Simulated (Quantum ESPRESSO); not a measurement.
# PrAg: parallel and opposed starts

Aim: find out which collinear order of PrAg costs least.

Method: PBE; plane waves with SSSP 1.3 efficiency PBE potentials, no spin-orbit coupling, in Quantum ESPRESSO 7.5.

Most raw output is cut from this account.

## Step 1: Set-up

Symmetry: Pm-3m, No. 221, cubic system. The conventional cell has a = 3.780 Å, b = 3.780 Å, c = 3.780 Å, α = 90.00°, β = 90.00°, γ = 90.00°. Nearest to Pr lie 8 Ag at 3.27 Å. Nearest to Ag lie 8 Pr at 3.27 Å. Farther neighbours are not listed.

The cell comes from the Crystallography Open Database.

## Step 2: Run 1, typed as ferro +

The signs are those of the starting moments on the seeded atoms, the atoms that are given a moment.

Input file pw.in:

```
&CONTROL
  calculation = 'scf'
  prefix = 'pwscf'
  outdir = './tmp'
  pseudo_dir = './pseudo'
  disk_io = 'nowf'
/
&SYSTEM
  ibrav = 0
  celldm(1) = 8
  nat = 2
  ntyp = 2
  ecutwfc = 60
  ecutrho = 400
  nbnd = 24
  occupations = 'smearing'
  smearing = 'fd'
  degauss = 0.00734986
  nspin = 2
  starting_magnetization(1) = 0.1538
  starting_magnetization(2) = 0
/
&ELECTRONS
  conv_thr = 4d-09
  electron_maxstep = 150
  mixing_beta = 0.3
/
ATOMIC_SPECIES
Pr    140.9077 Pr.paw.z_13.atompaw.wentzcovitch.v1.2.upf
Ag    107.8682 Ag_ONCV_PBE-1.0.oncvpsp.upf
CELL_PARAMETERS alat
   0.8928955938857    0.0000000000000    0.0000000000000
   0.0000000000000    0.8928955938857    0.0000000000000
   0.0000000000000    0.0000000000000    0.8928955938857
ATOMIC_POSITIONS crystal
Pr      0.5000000000    0.5000000000    0.5000000000
Ag      0.0000000000    0.0000000000    0.0000000000
K_POINTS automatic
8 8 8 0 0 0
```

Started as:

```bash
$ OMP_NUM_THREADS=1 mpirun -n 2 pw.x -nk 2 -in pw.in > pw.out
```

The job ended after 1.8 min (2 MPI ranks of Arm Neoverse V1, shared host; peak memory 0.67 GiB).

Spin moment in the atom's sphere by atom:

| atom | spin moment in the atom's sphere (μB) |
| --- | --- |
| Pr1 | 2.30 |
| Ag2 | 0.03 |

Read from the output:

```yaml
smearing_term_ts: 0.4003 eV
magnetization: 2.523 μB
absolute_magnetization: 2.531 μB
final_state: ferromagnetic
```

## Step 3: Run 2 (antiferro q=(1/2,1/2,1/2) +−)

The cell is doubled to 4 atoms to hold this order. The wavevector q is in fractions of the reciprocal vectors of the crystal's primitive cell, as the cells of these inputs are built from it; moments change sign between cells as cos(2π q·R).

Input file pw.in:

```
&CONTROL
  calculation = 'scf'
  prefix = 'pwscf'
  outdir = './tmp'
  pseudo_dir = './pseudo'
  disk_io = 'nowf'
/
&SYSTEM
  ibrav = 0
  celldm(1) = 8
  nat = 4
  ntyp = 3
  ecutwfc = 60
  ecutrho = 400
  nbnd = 42
  occupations = 'smearing'
  smearing = 'fd'
  degauss = 0.00734986
  nspin = 2
  starting_magnetization(1) = 0.1538
  starting_magnetization(2) = -0.1538
  starting_magnetization(3) = 0
/
&ELECTRONS
  conv_thr = 8d-09
  electron_maxstep = 150
  mixing_beta = 0.3
/
ATOMIC_SPECIES
Pr1   140.9077 Pr.paw.z_13.atompaw.wentzcovitch.v1.2.upf
Pr2   140.9077 Pr.paw.z_13.atompaw.wentzcovitch.v1.2.upf
Ag    107.8682 Ag_ONCV_PBE-1.0.oncvpsp.upf
CELL_PARAMETERS alat
   1.7857911877714    0.0000000000000    0.0000000000000
   0.8928955938857    0.8928955938857    0.0000000000000
   0.8928955938857    0.0000000000000    0.8928955938857
ATOMIC_POSITIONS crystal
Pr1     0.7500000000    0.5000000000    0.5000000000
Pr2     0.2500000000    0.5000000000    0.5000000000
Ag      0.0000000000    0.0000000000    0.0000000000
Ag      0.5000000000    0.0000000000    0.0000000000
K_POINTS automatic
4 8 8 0 0 0
```

The job ended after 17 min (2 MPI ranks; peak memory 1.3 GiB).

Residual by cycle:

cycle, log10 residual and a bar:
```
        1        1.1 ######
        7        1.6 ############
       12        1.6 ############
       18        3.1 ##############################
       24        2.3 ####################
       29        1.6 ###########
       35        2.0 #################
       40        2.1 ##################
       46        1.9 ###############
       52        2.3 ####################
       57        1.3 ########
       63        0.6
```

The run was cut off at its time limit.

After 63 cycles the residual stands at 4.0.

## Step 4: Run 3, typed as antiferro q=(0,1/2,1/2) +−

This order needs a doubled cell of 4 atoms.

Edit pw.in of step 3 so:

```diff
@@ -33,11 +33,11 @@
 CELL_PARAMETERS alat
-   1.7857911877714    0.0000000000000    0.0000000000000
-   0.8928955938857    0.8928955938857    0.0000000000000
-   0.8928955938857    0.0000000000000    0.8928955938857
+   0.8928955938857    0.0000000000000    0.0000000000000
+   0.0000000000000    1.7857911877714    0.0000000000000
+   0.0000000000000    0.8928955938857    0.8928955938857
 ATOMIC_POSITIONS crystal
-Pr1     0.7500000000    0.5000000000    0.5000000000
-Pr2     0.2500000000    0.5000000000    0.5000000000
+Pr1     0.5000000000    0.0000000000    0.5000000000
+Pr2     0.5000000000    0.5000000000    0.5000000000
 Ag      0.0000000000    0.0000000000    0.0000000000
-Ag      0.5000000000    0.0000000000    0.0000000000
+Ag      0.0000000000    0.5000000000    0.0000000000
 K_POINTS automatic
-4 8 8 0 0 0
+8 4 8 0 0 0
```

The job ended after 19 min (2 MPI ranks; peak memory 1.5 GiB).

Residual by cycle:

cycle, log10 residual and a bar from the least value:
```
        1        1.1 #####################
        5        2.9 ##############################
        9        2.0 #########################
       13        1.6 #######################
       17        1.9 #########################
       21        1.1 #####################
       25        1.1 ####################
       29        1.5 #######################
       33       -1.3 ########
       37       -0.2 ##############
       41       -1.8 #####
       45       -2.8
```

The run was cut off at its time limit.

After 45 cycles the residual stands at 0.0016.

## Step 5: Start 4: antiferro q=(0,0,1/2) +−

This order needs a doubled cell of 4 atoms.

Edit pw.in of step 4 so:

```diff
@@ -34,10 +34,10 @@
    0.8928955938857    0.0000000000000    0.0000000000000
-   0.0000000000000    1.7857911877714    0.0000000000000
-   0.0000000000000    0.8928955938857    0.8928955938857
+   0.0000000000000    0.8928955938857    0.0000000000000
+   0.0000000000000    0.0000000000000    1.7857911877714
 ATOMIC_POSITIONS crystal
-Pr1     0.5000000000    0.0000000000    0.5000000000
-Pr2     0.5000000000    0.5000000000    0.5000000000
+Pr1     0.5000000000    0.5000000000    0.2500000000
+Pr2     0.5000000000    0.5000000000    0.7500000000
 Ag      0.0000000000    0.0000000000    0.0000000000
-Ag      0.0000000000    0.5000000000    0.0000000000
+Ag      0.0000000000    0.0000000000    0.5000000000
 K_POINTS automatic
-8 4 8 0 0 0
+8 8 4 0 0 0
```

Elapsed: 22 min, on 2 MPI ranks; peak memory 1.4 GiB.

Residual by cycle:

cycle, log10 residual and a bar from the least value:
```
        1        1.2 ############################
        7        0.2 ########################
       12        1.7 ##############################
       18        0.1 ########################
       23       -1.8 ################
       29       -1.6 #################
       34       -1.9 ################
       40       -1.7 #################
       45       -2.6 #############
       51       -4.7 #####
       56       -4.6 ######
       62       -6.1
```

The run was cut off at its time limit.

After 62 cycles the residual stands at 8.2e-7.

## Step 6: Run 5 (no spin polarisation)

Input file pw.in:

```
&CONTROL
  calculation = 'scf'
  prefix = 'pwscf'
  outdir = './tmp'
  pseudo_dir = './pseudo'
  disk_io = 'nowf'
/
&SYSTEM
  ibrav = 0
  celldm(1) = 8
  nat = 2
  ntyp = 2
  ecutwfc = 60
  ecutrho = 400
  nbnd = 23
  occupations = 'smearing'
  smearing = 'fd'
  degauss = 0.00734986
/
&ELECTRONS
  conv_thr = 4d-09
  electron_maxstep = 150
  mixing_beta = 0.3
/
ATOMIC_SPECIES
Pr    140.9077 Pr.paw.z_13.atompaw.wentzcovitch.v1.2.upf
Ag    107.8682 Ag_ONCV_PBE-1.0.oncvpsp.upf
CELL_PARAMETERS alat
   0.8928955938857    0.0000000000000    0.0000000000000
   0.0000000000000    0.8928955938857    0.0000000000000
   0.0000000000000    0.0000000000000    0.8928955938857
ATOMIC_POSITIONS crystal
Pr      0.5000000000    0.5000000000    0.5000000000
Ag      0.0000000000    0.0000000000    0.0000000000
K_POINTS automatic
8 8 8 0 0 0
```

Run time: 41 s. Hardware: 2 MPI ranks; peak memory 0.62 GiB; 81 s of CPU time.

Numbers from this step:

| Item | Value |
| --- | --- |
| smearing term TS | 0.5059 eV |
| final state | non-magnetic (no spin polarisation) |

## Step 7: Ranking

An order is kept where moments of 0.15 μB or more survive with the typed signs; meshes match where a doubled cell samples the same k points as the first cell.

Orders:

| start | final state | typed order kept | energy over the lowest (meV a seeded atom) | largest site moment (μB) | net moment (μB a cell of the first run) | mesh matched | CPU time (s) |
| --- | --- | --- | --- | --- | --- | --- | --- |
| ferro + | ferromagnetic | yes | 0 | 2.297 | 2.523 | yes | 211.1 |
| no spin polarisation | non-magnetic | - | 542.9 | 0 | 0 | yes | 81.08 |

## Step 8: The lowest state again, with its states saved

Edit pw.in of step 6 so:

```diff
@@ -5,3 +5,3 @@
   pseudo_dir = './pseudo'
-  disk_io = 'nowf'
+  disk_io = 'low'
 /
@@ -14,3 +14,3 @@
   ecutrho = 400
-  nbnd = 23
+  nbnd = 28
   occupations = 'smearing'
@@ -18,2 +18,5 @@
   degauss = 0.00734986
+  nspin = 2
+  starting_magnetization(1) = 0.1538
+  starting_magnetization(2) = 0
 /
```

Run time: 2.1 min. Hardware: 2 MPI ranks; peak memory 0.68 GiB; 4.2 min of CPU time.

Numbers from this step:

| Quantity | Value |
| --- | --- |
| smearing term TS | 0.4004 eV |
| magnetization | 2.524 μB |
| absolute magnetization | 2.531 μB |
| final state | ferromagnetic |
| largest moment | 2.298 μB |

## Step 9: Löwdin moments

projwfc.x projects the saved states on orthogonalised atomic orbitals of the pseudopotential files.

Wall time 3.4 s (2 MPI ranks); peak memory 0.26 GiB.

| atom | moment in the sphere (μB) | Löwdin moment (μB) | Löwdin charge (e) |
| --- | --- | --- | --- |
| Pr1 | 2.297 | 2.518 | 13.738 |
| Ag2 | 0.028 | -0.013 | 18.119 |

## Step 10: What came out

```yaml
state_of_the_parallel_start: ferromagnetic (from ferro +)
largest_site_moment: 2.30 μB
state_without_moments: 543 meV a seeded atom higher
```

In words: The largest moment reads 2.30 μB in the sphere and 2.52 μB by Löwdin projection; a site moment hangs on how space is shared out. No opposed start converged, so the orders are not ranked. Open 4f shells have many stationary orbital fillings, so the state need not be the lowest, and spin-only moments miss the orbital part. Without a U the 4f states are treated as itinerant, which they seldom are. Energies are free energies at an electronic temperature of 1160 K, which lowers moments and differences where the moments are itinerant.

[Logs and program files are shortened in this print: banners, set-up blocks, solver, clock and traceback lines can be left out without a mark of their own.]

[Logs are printed without paths, hosts, clocks, repeated set-up lines and the standing remarks that a program may print on its own settings, such as how far it seeks lower states.]

[Hosts, paths, dates, database ids (printed as entryN), source tags and the programs' standing remarks are cut or masked in the printed files.]

[Where a cell is said to come from a database of computed structures, the database is the Materials Project.]
